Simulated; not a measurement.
# SiC (F-43m): V_C, q = 0

One charge state (0) of a vacancy in SiC (F-43m), run in a cell of 64 host atoms with 1 C taken out.

Program: an electronic-structure code. Level of theory: plane-wave PAW DFT, r2SCAN; relaxation and single points of a defect supercell. Results are calculated unless marked as measured.

**1. Starting point**

The cell holds 63 atoms: 32 Si and 31 C. Cell: a = 8.713 Å, b = 8.713 Å, c = 8.713 Å, α = 90.0°, β = 90.0°, γ = 90.0°. It derives from SiC (space group F-43m). Nearest the centre at fractional (0.375, 0.375, 0.375): Si11 at 1.89 Å, Si18 at 1.89 Å, Si56 at 1.89 Å, Si33 at 1.89 Å, C30 at 3.08 Å, C22 at 3.08 Å, C14 at 3.08 Å, C13 at 3.08 Å.

The host's dielectric constants go in as inputs: 7.06 for the electrons alone, 10.43 with the ions, computed on the host (DFPT, PBEsol, on the r2SCAN cell), and a cell off the functional's own equilibrium shifts the ionic part.

The cell's shortest repeat is 8.7 Å.

**2. Relaxing the atoms, r2SCAN**

Random displacements of about 0.05 Å break the site symmetry at the start, so that the relaxation can reach a distorted minimum if there is one. Forces are taken at one point at (¼, ¼, ¼).

Input file q0.relax/input.yaml:

```yaml
crystal:
  lattice:
    - [8.71318497, 0.0, 0.0]
    - [0.0, 0.0, -8.71318497]
    - [0.0, 8.71318497, 0.0]
  atoms:
    - { symbol: Si, position: [0.0, 0.0, 0.0] }
    - { symbol: Si, position: [0.0, 0.25, 0.25] }
    - { symbol: Si, position: [0.25, 0.0, 0.25] }
    - { symbol: Si, position: [0.25, 0.25, 0.0] }
    - { symbol: C, position: [0.125, 0.125, 0.375] }
    - { symbol: C, position: [0.125, 0.375, 0.125] }
    - { symbol: C, position: [0.375, 0.125, 0.125] }
    - { symbol: Si, position: [0.0, 0.0, 0.5] }
    - { symbol: Si, position: [0.0, 0.25, 0.75] }
    - { symbol: Si, position: [0.25, 0.0, 0.75] }
    - { symbol: Si, position: [0.25, 0.25, 0.5] }
    - { symbol: C, position: [0.125, 0.125, 0.875] }
    - { symbol: C, position: [0.125, 0.375, 0.625] }
    - { symbol: C, position: [0.375, 0.125, 0.625] }
    - { symbol: C, position: [0.375, 0.375, 0.875] }
    - { symbol: Si, position: [0.0, 0.5, 0.0] }
    - { symbol: Si, position: [0.0, 0.75, 0.25] }
    - { symbol: Si, position: [0.25, 0.5, 0.25] }
    - { symbol: Si, position: [0.25, 0.75, 0.0] }
    - { symbol: C, position: [0.125, 0.625, 0.375] }
    - { symbol: C, position: [0.125, 0.875, 0.125] }
    - { symbol: C, position: [0.375, 0.625, 0.125] }
    - { symbol: C, position: [0.375, 0.875, 0.375] }
    - { symbol: Si, position: [0.0, 0.5, 0.5] }
    - { symbol: Si, position: [0.0, 0.75, 0.75] }
    - { symbol: Si, position: [0.25, 0.5, 0.75] }
    - { symbol: Si, position: [0.25, 0.75, 0.5] }
    - { symbol: C, position: [0.125, 0.625, 0.875] }
    - { symbol: C, position: [0.125, 0.875, 0.625] }
    - { symbol: C, position: [0.375, 0.625, 0.625] }
    - { symbol: C, position: [0.375, 0.875, 0.875] }
    - { symbol: Si, position: [0.5, 0.0, 0.0] }
    - { symbol: Si, position: [0.5, 0.25, 0.25] }
    - { symbol: Si, position: [0.75, 0.0, 0.25] }
    - { symbol: Si, position: [0.75, 0.25, 0.0] }
    - { symbol: C, position: [0.625, 0.125, 0.375] }
    - { symbol: C, position: [0.625, 0.375, 0.125] }
    - { symbol: C, position: [0.875, 0.125, 0.125] }
    - { symbol: C, position: [0.875, 0.375, 0.375] }
    - { symbol: Si, position: [0.5, 0.0, 0.5] }
    - { symbol: Si, position: [0.5, 0.25, 0.75] }
    - { symbol: Si, position: [0.75, 0.0, 0.75] }
    - { symbol: Si, position: [0.75, 0.25, 0.5] }
    - { symbol: C, position: [0.625, 0.125, 0.875] }
    - { symbol: C, position: [0.625, 0.375, 0.625] }
    - { symbol: C, position: [0.875, 0.125, 0.625] }
    - { symbol: C, position: [0.875, 0.375, 0.875] }
    - { symbol: Si, position: [0.5, 0.5, 0.0] }
    - { symbol: Si, position: [0.5, 0.75, 0.25] }
    - { symbol: Si, position: [0.75, 0.5, 0.25] }
    - { symbol: Si, position: [0.75, 0.75, 0.0] }
    - { symbol: C, position: [0.625, 0.625, 0.375] }
    - { symbol: C, position: [0.625, 0.875, 0.125] }
    - { symbol: C, position: [0.875, 0.625, 0.125] }
    - { symbol: C, position: [0.875, 0.875, 0.375] }
    - { symbol: Si, position: [0.5, 0.5, 0.5] }
    - { symbol: Si, position: [0.5, 0.75, 0.75] }
    - { symbol: Si, position: [0.75, 0.5, 0.75] }
    - { symbol: Si, position: [0.75, 0.75, 0.5] }
    - { symbol: C, position: [0.625, 0.625, 0.875] }
    - { symbol: C, position: [0.625, 0.875, 0.625] }
    - { symbol: C, position: [0.875, 0.625, 0.625] }
    - { symbol: C, position: [0.875, 0.875, 0.875] }
  host:
    repeats: [2, 2, 2]
    atoms:
      - { symbol: Si, position: [0.0, 0.0, 0.0] }
      - { symbol: Si, position: [0.0, 0.5, 0.5] }
      # ... 6 more atoms of the perfect host
basis:
  ecutwfc: 500
  xc_grid: 2
hamiltonian:
  xc: r2scan
  pseudopotentials: { kind: paw, paw: { folder: soft_1 } }
kpoints:
  mp_grid: { grid: [1, 1, 1], shift: [0.25, 0.25, 0.25] }
scf:
  occupations: { method: fixed }
  max_iter: 80
output:
  forces: true
  charged_corrections:
    epsilon: 7.06
    static_epsilon: 10.43
    defect_position: [0.375, 0.375, 0.375]
relax:
  f_tol: 0.02
  max_steps: 80
  random_displacement: { amplitude: 0.05, seed: 3980 }
checkpoint:
  write: "../q0.relax.run"
  compress: false
  write_wavefunctions: true
  write_every: 100000
```

The run is started by

```console
dft run input.yaml --threads 8 --pin off --max-ram 15073MiB --backend cpu --events-out ev --progress --plain --runs-dir out
```

Numbers of over 12 decimals in the logs are rounded to 6 here.

What it wrote:

```text
[... repeated set-up lines and file paths are left out, and long positions are rounded to six places ...]
Engine: dft, aarch64-unknown-linux-gnu
Pseudopotentials: kind: paw
Pseudopotential: Si, paw, valence charge 4, recommended cutoff 500 eV (meta_gga), soft_1/Si.paw
Pseudopotential: C, paw, valence charge 4, recommended cutoff 500 eV (meta_gga), soft_1/C.paw
Functional definition: r2SCAN
  parameter k0 = 0.174
  parameter k1 = 0.065
  parameter a1 = 4.9479
  exchange = r2scan_x(k0 = k0, k1 = k1, a1 = a1)
  correlation = r2scan_c
Crystal: 63 atoms, lattice volume = 661.501 Å³
Basis set: ecut = 500 eV, 16831 PW (Γ), exchange–correlation on 128×128×128 points (8 copies of the dense FFT grid, shifted against one another)
Bands: 189, of which v1, the nominal top of the filled ones, is band 126 counted from 1 (125 counted from 0)
Symmetry: 1 space group operations
k-points: 1
Non-local potential: Si, projectors of the file, l = 0: 2, l = 1: 2, l = 2: 1
Non-local potential: C, projectors of the file, l = 0: 2, l = 1: 2, l = 2: 1
PAW form: soft (Blöchl's): semilocal exchange-correlation on the pseudo side does not see the compensation charge
PAW frozen core: Si, regenerated for the run's functional (the file was generated under x = pbe(κ = 0.804, μ = 0.219515), c = pbe(β = 0.066725))
PAW frozen core: C, regenerated for the run's functional (the file was generated under x = pbe(κ = 0.804, μ = 0.219515), c = pbe(β = 0.066725))
PAW one-centre angular grid: Si, 302 points (default); XC on 160 Gauss nodes
PAW one-centre angular grid: C, 302 points (default); XC on 219 of its mesh's 2255 points in the sphere
Initial density: superposition of atomic densities (chi_scale 0.1, normalization cell, long waves kept (reshape's long-wave potential 0.10 eV rms))
Initial wavefunctions: pseudopotential atomic-orbital guess
Functional: x = r2scan, c = r2scan; τ floored in thin density (d = 2e-4 eV/Å³)
SCF iter   1: F=—  HF=-28297.530127 eV  |F-HF|=—  |Δ(HF+E_count)|=         —  Δρ=1.31e-1  dr2=1.42e2  dr2_τ=1.61e1  ethr=3.10e-3  ⟨swp⟩=5.0  Hψ=656  notcnv=0  defer=61
preconditioner: auto → Resta (q_TF=auto, 2.323 Å⁻¹)  ε∞=3.9  [insulator: Δε(μ)=0.254 eV  Ē_g=13.441 eV  n_scr=146 (ndim 8)  ℏωp=22.9 eV  f_vac=0.000  ε∞_Penn≈3.9]
SCF iter   2: F=—  HF=-28262.257384 eV  |F-HF|=—  |Δ(HF+E_count)|=    3.53e1  Δρ=4.82e-2  dr2=1.44e1  dr2_τ=1.62e0  ethr=3.10e-3  ⟨swp⟩=4.0  Hψ=438  notcnv=0  defer=58
SCF iter   3: F=—  HF=-28263.003861 eV  |F-HF|=—  |Δ(HF+E_count)|=   7.46e-1  Δρ=1.87e-2  dr2=1.52e0  dr2_τ=5.00e-2  ethr=3.10e-3  ⟨swp⟩=3.0  Hψ=304  notcnv=0  defer=61
SCF iter   4: F=—  HF=-28263.323878 eV  |F-HF|=—  |Δ(HF+E_count)|=   3.20e-1  Δρ=3.62e-3  dr2=1.75e-1  dr2_τ=4.85e-3  ethr=6.05e-4  ⟨swp⟩=3.0  Hψ=259  notcnv=0  defer=61
SCF iter   5: F=—  HF=-28263.311938 eV  |F-HF|=—  |Δ(HF+E_count)|=   1.19e-2  Δρ=1.74e-3  dr2=3.91e-2  dr2_τ=7.37e-4  ethr=6.94e-5  ⟨swp⟩=3.0  Hψ=169  notcnv=0  defer=61
SCF iter   6: F=—  HF=-28263.310253 eV  |F-HF|=—  |Δ(HF+E_count)|=   1.68e-3  Δρ=5.22e-4  dr2=2.38e-3  dr2_τ=5.65e-5  ethr=1.55e-5  ⟨swp⟩=2.0  Hψ=205  notcnv=0  defer=61
SCF iter   7: F=—  HF=-28263.310842 eV  |F-HF|=—  |Δ(HF+E_count)|=   5.89e-4  Δρ=2.06e-4  dr2=4.50e-4  dr2_τ=8.40e-6  ethr=9.43e-7  ⟨swp⟩=3.0  Hψ=285  notcnv=0  defer=61
SCF iter   8: F=—  HF=-28263.310866 eV  |F-HF|=—  |Δ(HF+E_count)|=   2.41e-5  Δρ=4.33e-5  dr2=1.79e-5  dr2_τ=9.05e-7  ethr=1.78e-7  ⟨swp⟩=3.0  Hψ=252  notcnv=0  defer=61
SCF iter   9: F=-28263.310868 eV  HF=-28263.310868 eV  |F-HF|=1.97e-7  |Δ(HF+E_count)|=   2.36e-6  Δρ=1.11e-5  dr2=1.01e-6  dr2_τ=7.39e-8  ethr=3.97e-9  ⟨swp⟩=5.0  Hψ=541  notcnv=0
SCF 1 converged in 9 iterations: F = -28263.310868 eV  dr2 = 1.01e-6
  greatest PAW one-centre occupation: 0.670 electrons in one spin orbital (limit 2), on the C atom at site 30 (counted from 0), in its partial waves of l = 0
relax step   1: F+E_penalty+E_count = -28263.31086799 eV  Δ(F+E_penalty+E_count) = +0.000e0 eV  max|allowed force component| = 2.088e0 eV/Å  Δτ_max = 0.0000 Å  (9 SCF iters, dr2 threshold 1.00e-5 eV, accepted)
[... the SCF cycles and remarks between the steps are left out from here to the last step ...]
relax step   2: F+E_penalty+E_count = -28265.14453325 eV  Δ(F+E_penalty+E_count) = -1.834e0 eV  max|allowed force component| = 1.088e0 eV/Å  Δτ_max = 0.1142 Å  (6 SCF iters, dr2 threshold 1.00e-4 eV, accepted)
relax step   3: F+E_penalty+E_count = -28265.73924119 eV  Δ(F+E_penalty+E_count) = -5.947e-1 eV  max|allowed force component| = 7.476e-1 eV/Å  Δτ_max = 0.1088 Å  (6 SCF iters, dr2 threshold 7.39e-5 eV, accepted)
relax step   4: F+E_penalty+E_count = -28265.74081437 eV  Δ(F+E_penalty+E_count) = -1.573e-3 eV  max|allowed force component| = 1.107e0 eV/Å  Δτ_max = 0.2000 Å  (6 SCF iters, dr2 threshold 1.00e-4 eV, accepted)
relax step   5: F+E_penalty+E_count = -28265.90434155 eV  Δ(F+E_penalty+E_count) = -1.635e-1 eV  max|allowed force component| = 3.060e-1 eV/Å  Δτ_max = 0.0980 Å  (5 SCF iters, dr2 threshold 1.00e-4 eV, accepted)
relax step   6: F+E_penalty+E_count = -28265.93523325 eV  Δ(F+E_penalty+E_count) = -3.089e-2 eV  max|allowed force component| = 1.233e-1 eV/Å  Δτ_max = 0.0453 Å  (5 SCF iters, dr2 threshold 7.16e-6 eV, accepted)
relax step   7: F+E_penalty+E_count = -28265.94134679 eV  Δ(F+E_penalty+E_count) = -6.114e-3 eV  max|allowed force component| = 4.792e-2 eV/Å  Δτ_max = 0.0220 Å  (5 SCF iters, dr2 threshold 1.16e-6 eV, accepted)
SCF iter   1: F=—  HF=-28265.941674 eV  |F-HF|=—  |Δ(HF+E_count)|=         —  Δρ=3.19e-4  dr2=7.25e-4  dr2_τ=4.89e-4  ethr=3.81e-6  ⟨swp⟩=5.0  Hψ=368  notcnv=0  defer=61
SCF iter   2: F=—  HF=-28265.941664 eV  |F-HF|=—  |Δ(HF+E_count)|=   1.02e-5  Δρ=1.71e-4  dr2=1.70e-4  dr2_τ=2.08e-6  ethr=2.88e-7  ⟨swp⟩=2.0  Hψ=268  notcnv=0  defer=61
SCF iter   3: F=—  HF=-28265.941594 eV  |F-HF|=—  |Δ(HF+E_count)|=   7.00e-5  Δρ=3.50e-5  dr2=6.25e-6  dr2_τ=8.27e-7  ethr=6.75e-8  ⟨swp⟩=2.0  Hψ=238  notcnv=0  defer=59
SCF iter   4: F=—  HF=-28265.942010 eV  |F-HF|=—  |Δ(HF+E_count)|=   4.16e-4  Δρ=8.89e-6  dr2=3.80e-7  dr2_τ=1.61e-8  ethr=2.48e-9  ⟨swp⟩=2.0  Hψ=250  notcnv=0  defer=58
SCF iter   5: F=-28265.942011 eV  HF=-28265.942011 eV  |F-HF|=1.11e-8  |Δ(HF+E_count)|=   2.06e-7  Δρ=1.91e-6  dr2=2.93e-8  dr2_τ=3.51e-9  ethr=3.97e-11  ⟨swp⟩=5.0  Hψ=644  notcnv=0
SCF 8 converged in 5 iterations: F = -28265.942011 eV  dr2 = 2.93e-8
relax step   8: F+E_penalty+E_count = -28265.94201053 eV  Δ(F+E_penalty+E_count) = -6.637e-4 eV  max|allowed force component| = 1.925e-2 eV/Å  Δτ_max = 0.0067 Å  (5 SCF iters, accepted)
NSCF: frozen V_eff on 1 k-points
the band table was solved once a step of the walk had ended and its energy, with any forces and stress, was formed, with the checks that follow a solve (1084 applications of the Hamiltonian). They found nothing against the state; [...]
iter 1 solved again at ethr=1.17e-11 eV; its pass at ethr=3.10e-3 eV (dr2=2.96e-8 eV) is discarded
SCF iter   1: F=—  HF=-28265.942011 eV  |F-HF|=—  |Δ(HF+E_count)|=         —  Δρ=1.90e-6  dr2=2.93e-8  dr2_τ=3.51e-9  ethr=1.17e-11  ⟨swp⟩=1.0  Hψ=527  notcnv=0
SCF iter   2: F=-28265.942011 eV  HF=-28265.942011 eV  |F-HF|=2.29e-9  |Δ(HF+E_count)|=   1.04e-9  Δρ=7.80e-7  dr2=3.75e-9  dr2_τ=3.25e-10  ethr=1.16e-11  ⟨swp⟩=4.0  Hψ=444  notcnv=0
SCF 9 converged in 2 iterations: F = -28265.942011 eV  dr2 = 3.75e-9
NSCF: frozen V_eff on 1 k-points
the band table was solved once a step of the walk had ended and its energy, with any forces and stress, was formed, with the checks that follow a solve (675 applications of the Hamiltonian). They found nothing against the state; [...]
SCF converged after 2 iterations
Free energy (F): -28265.942011 eV
Harris-Foulkes:  -28265.942011 eV  (|F-HF|=2.29e-9)
Internal energy: -28265.942011 eV  (E = F + TS)
E sigma→0 (E₀):  -28265.942011 eV
Fermi energy:    10.479167 eV
--- Per-component energies (eV) ---
  E_band       = 784.337173
  E_kinetic    = 4179.309045
  E_local      = -3078.675707  (includes V_loc(G=0)·N_el)
  E_nonlocal   = 1384.638970
  E_hartree    = 1058.484519
  E_xc         = -3193.788496
  E_vxc        = -3698.325376  (∫ρ·V_xc dr)
  E_paw        = -19735.007782  (= ΣΔE_a)
  E_vpaw       = -291.391540  (= ΣTr[D̂ρ^β])
  E_aug_tail   = 0.000473  (compensation charges beyond the density's cutoff)
  E_vtau       = 171.811938  (kinetic-family band-sum trace: ∫τ·v_τ [+ j·A + Jᵃ·Aᵃ] dr)
  E_ewald      = -8877.689182
  E_core_change = -3.213850  (= ΣΔE_core)
  E_smearing   = -0.000000  (= −TS)
  E_closure    = -0.000000  (closes the sum)
  Σ components = -28265.942011   (vs F -28265.942011, Δ=0.00e0)
--- Forces (eV/Å), atoms counted from 1 ---
  atom   1  Si     0.00010018     0.00144120    -0.00251550
  atom   2  Si    -0.00073563     0.00030276     0.00048738
  [... 2 atoms left out ...]
  atom   5  C     -0.00544130     0.00142835     0.00216309
  atom   6  C      0.00547691     0.00939246    -0.01020555
  [... 4 atoms left out ...]
  atom  11  Si     0.01931301    -0.00787887    -0.00215256
  [... 1 atom left out ...]
  atom  13  C     -0.00506556     0.00075460    -0.00308617
  atom  14  C      0.00345007     0.00628283    -0.00091663
  [... 3 atoms left out ...]
  atom  18  Si    -0.00744010    -0.01337100    -0.00236528
  [... 3 atoms left out ...]
  atom  22  C     -0.00057357     0.00660400     0.00759228
  [... 7 atoms left out ...]
  atom  30  C     -0.00113499    -0.00336125    -0.00277055
  [... 2 atoms left out ...]
  atom  33  Si    -0.01599204     0.01192613     0.00382692
  [... 22 atoms left out ...]
  atom  56  Si     0.00286651     0.00283014     0.00589634
  [... 7 atoms left out ...]
  max |Σ_I F_I| component: 3.12e-3 eV/Å
--- Band table (eV) ---
  k-point 0: bands = ["-6.5822", "-5.7997", "-5.7873", "-5.6760", [... 181 left out ...] "17.8297", "17.8690", "17.9249", "17.9615"]
--- Relaxed structure (8 steps of the walk, 8 accepted, 0 SCFs on fresh bases) ---
  F+E_penalty+E_count = -28265.94201053 eV   max|allowed force component| = 1.925e-2 eV/Å
  atoms:
    - { symbol: Si, position: [-0.000638, 0.000393, -0.000676] }
    - { symbol: Si, position: [0.001513, 0.250615, 0.250591] }
    [... 2 atoms left out ...]
    - { symbol: C, position: [0.120780, 0.118357, 0.371945] }
    - { symbol: C, position: [0.133873, 0.377100, 0.133839] }
    [... 4 atoms left out ...]
    - { symbol: Si, position: [0.257280, 0.235267, 0.486882] }
    [... 1 atom left out ...]
    - { symbol: C, position: [0.132672, 0.372889, 0.616008] }
    - { symbol: C, position: [0.376259, 0.120909, 0.625411] }
    [... 3 atoms left out ...]
    - { symbol: Si, position: [0.265212, 0.511471, 0.265210] }
    [... 3 atoms left out ...]
    - { symbol: C, position: [0.377790, 0.628123, 0.123627] }
    [... 7 atoms left out ...]
    - { symbol: C, position: [0.372724, 0.631274, 0.628365] }
    [... 2 atoms left out ...]
    - { symbol: Si, position: [0.486951, 0.235319, 0.257301] }
    [... 22 atoms left out ...]
    - { symbol: Si, position: [0.488291, 0.517200, 0.488259] }
    [... 7 atoms left out ...]
```

Elapsed: 70 s, on 8 threads of Arm Neoverse N1, shared host; peak memory 1.3 GiB.

Step by step:

```csv
step,energy less that of the first step (eV),largest force component (eV/Å)
1,0.0000,2.0885
2,-1.8337,1.0877
3,-2.4284,0.7476
4,-2.4299,1.1065
5,-2.5935,0.3060
6,-2.6244,0.1233
7,-2.6305,0.0479
8,-2.6311,0.0193
```

The atoms that moved most (Å, from the sites as typed, ahead of the random displacement, the mean shift of all atoms taken out):

```csv
atom,dx,dy,dz,length
Si18,0.136,0.136,-0.101,0.217
Si56,-0.099,-0.099,-0.151,0.206
Si11,0.067,-0.111,0.127,0.181
Si33,-0.111,0.067,0.126,0.181
C6,0.080,0.080,-0.020,0.115
C45,-0.076,-0.076,-0.027,0.110
C13,0.070,-0.075,0.017,0.104
C37,-0.075,0.070,0.017,0.104
```

The largest force component ends at 0.0193 eV/Å, within the tolerance of 0.02 eV/Å. The energy fell by 2.63 eV, counted from the randomly displaced start.

Neighbours of the ideal centre at the end:

```csv
atom,distance (Å)
Si18,1.801
Si56,1.866
Si33,1.867
Si11,1.867
C45,2.969
C6,2.972
C13,2.978
C37,2.978
```

(Continued in part 2 of 2.)

[Logs are printed without paths, hosts, clocks, repeated set-up lines and the standing remarks that a program may print on its own settings, such as how far it seeks lower states.]

[Hosts, paths, dates, database ids (printed as entryN), source tags and the programs' standing remarks are cut or masked in the printed files.]

[A defect's name tells the site on which it was built; relaxed atoms can leave that site.]

[For some hosts the program warned that the k-mesh of the response run may be too coarse for force constants and the static dielectric constant; such warnings are not shown here.]
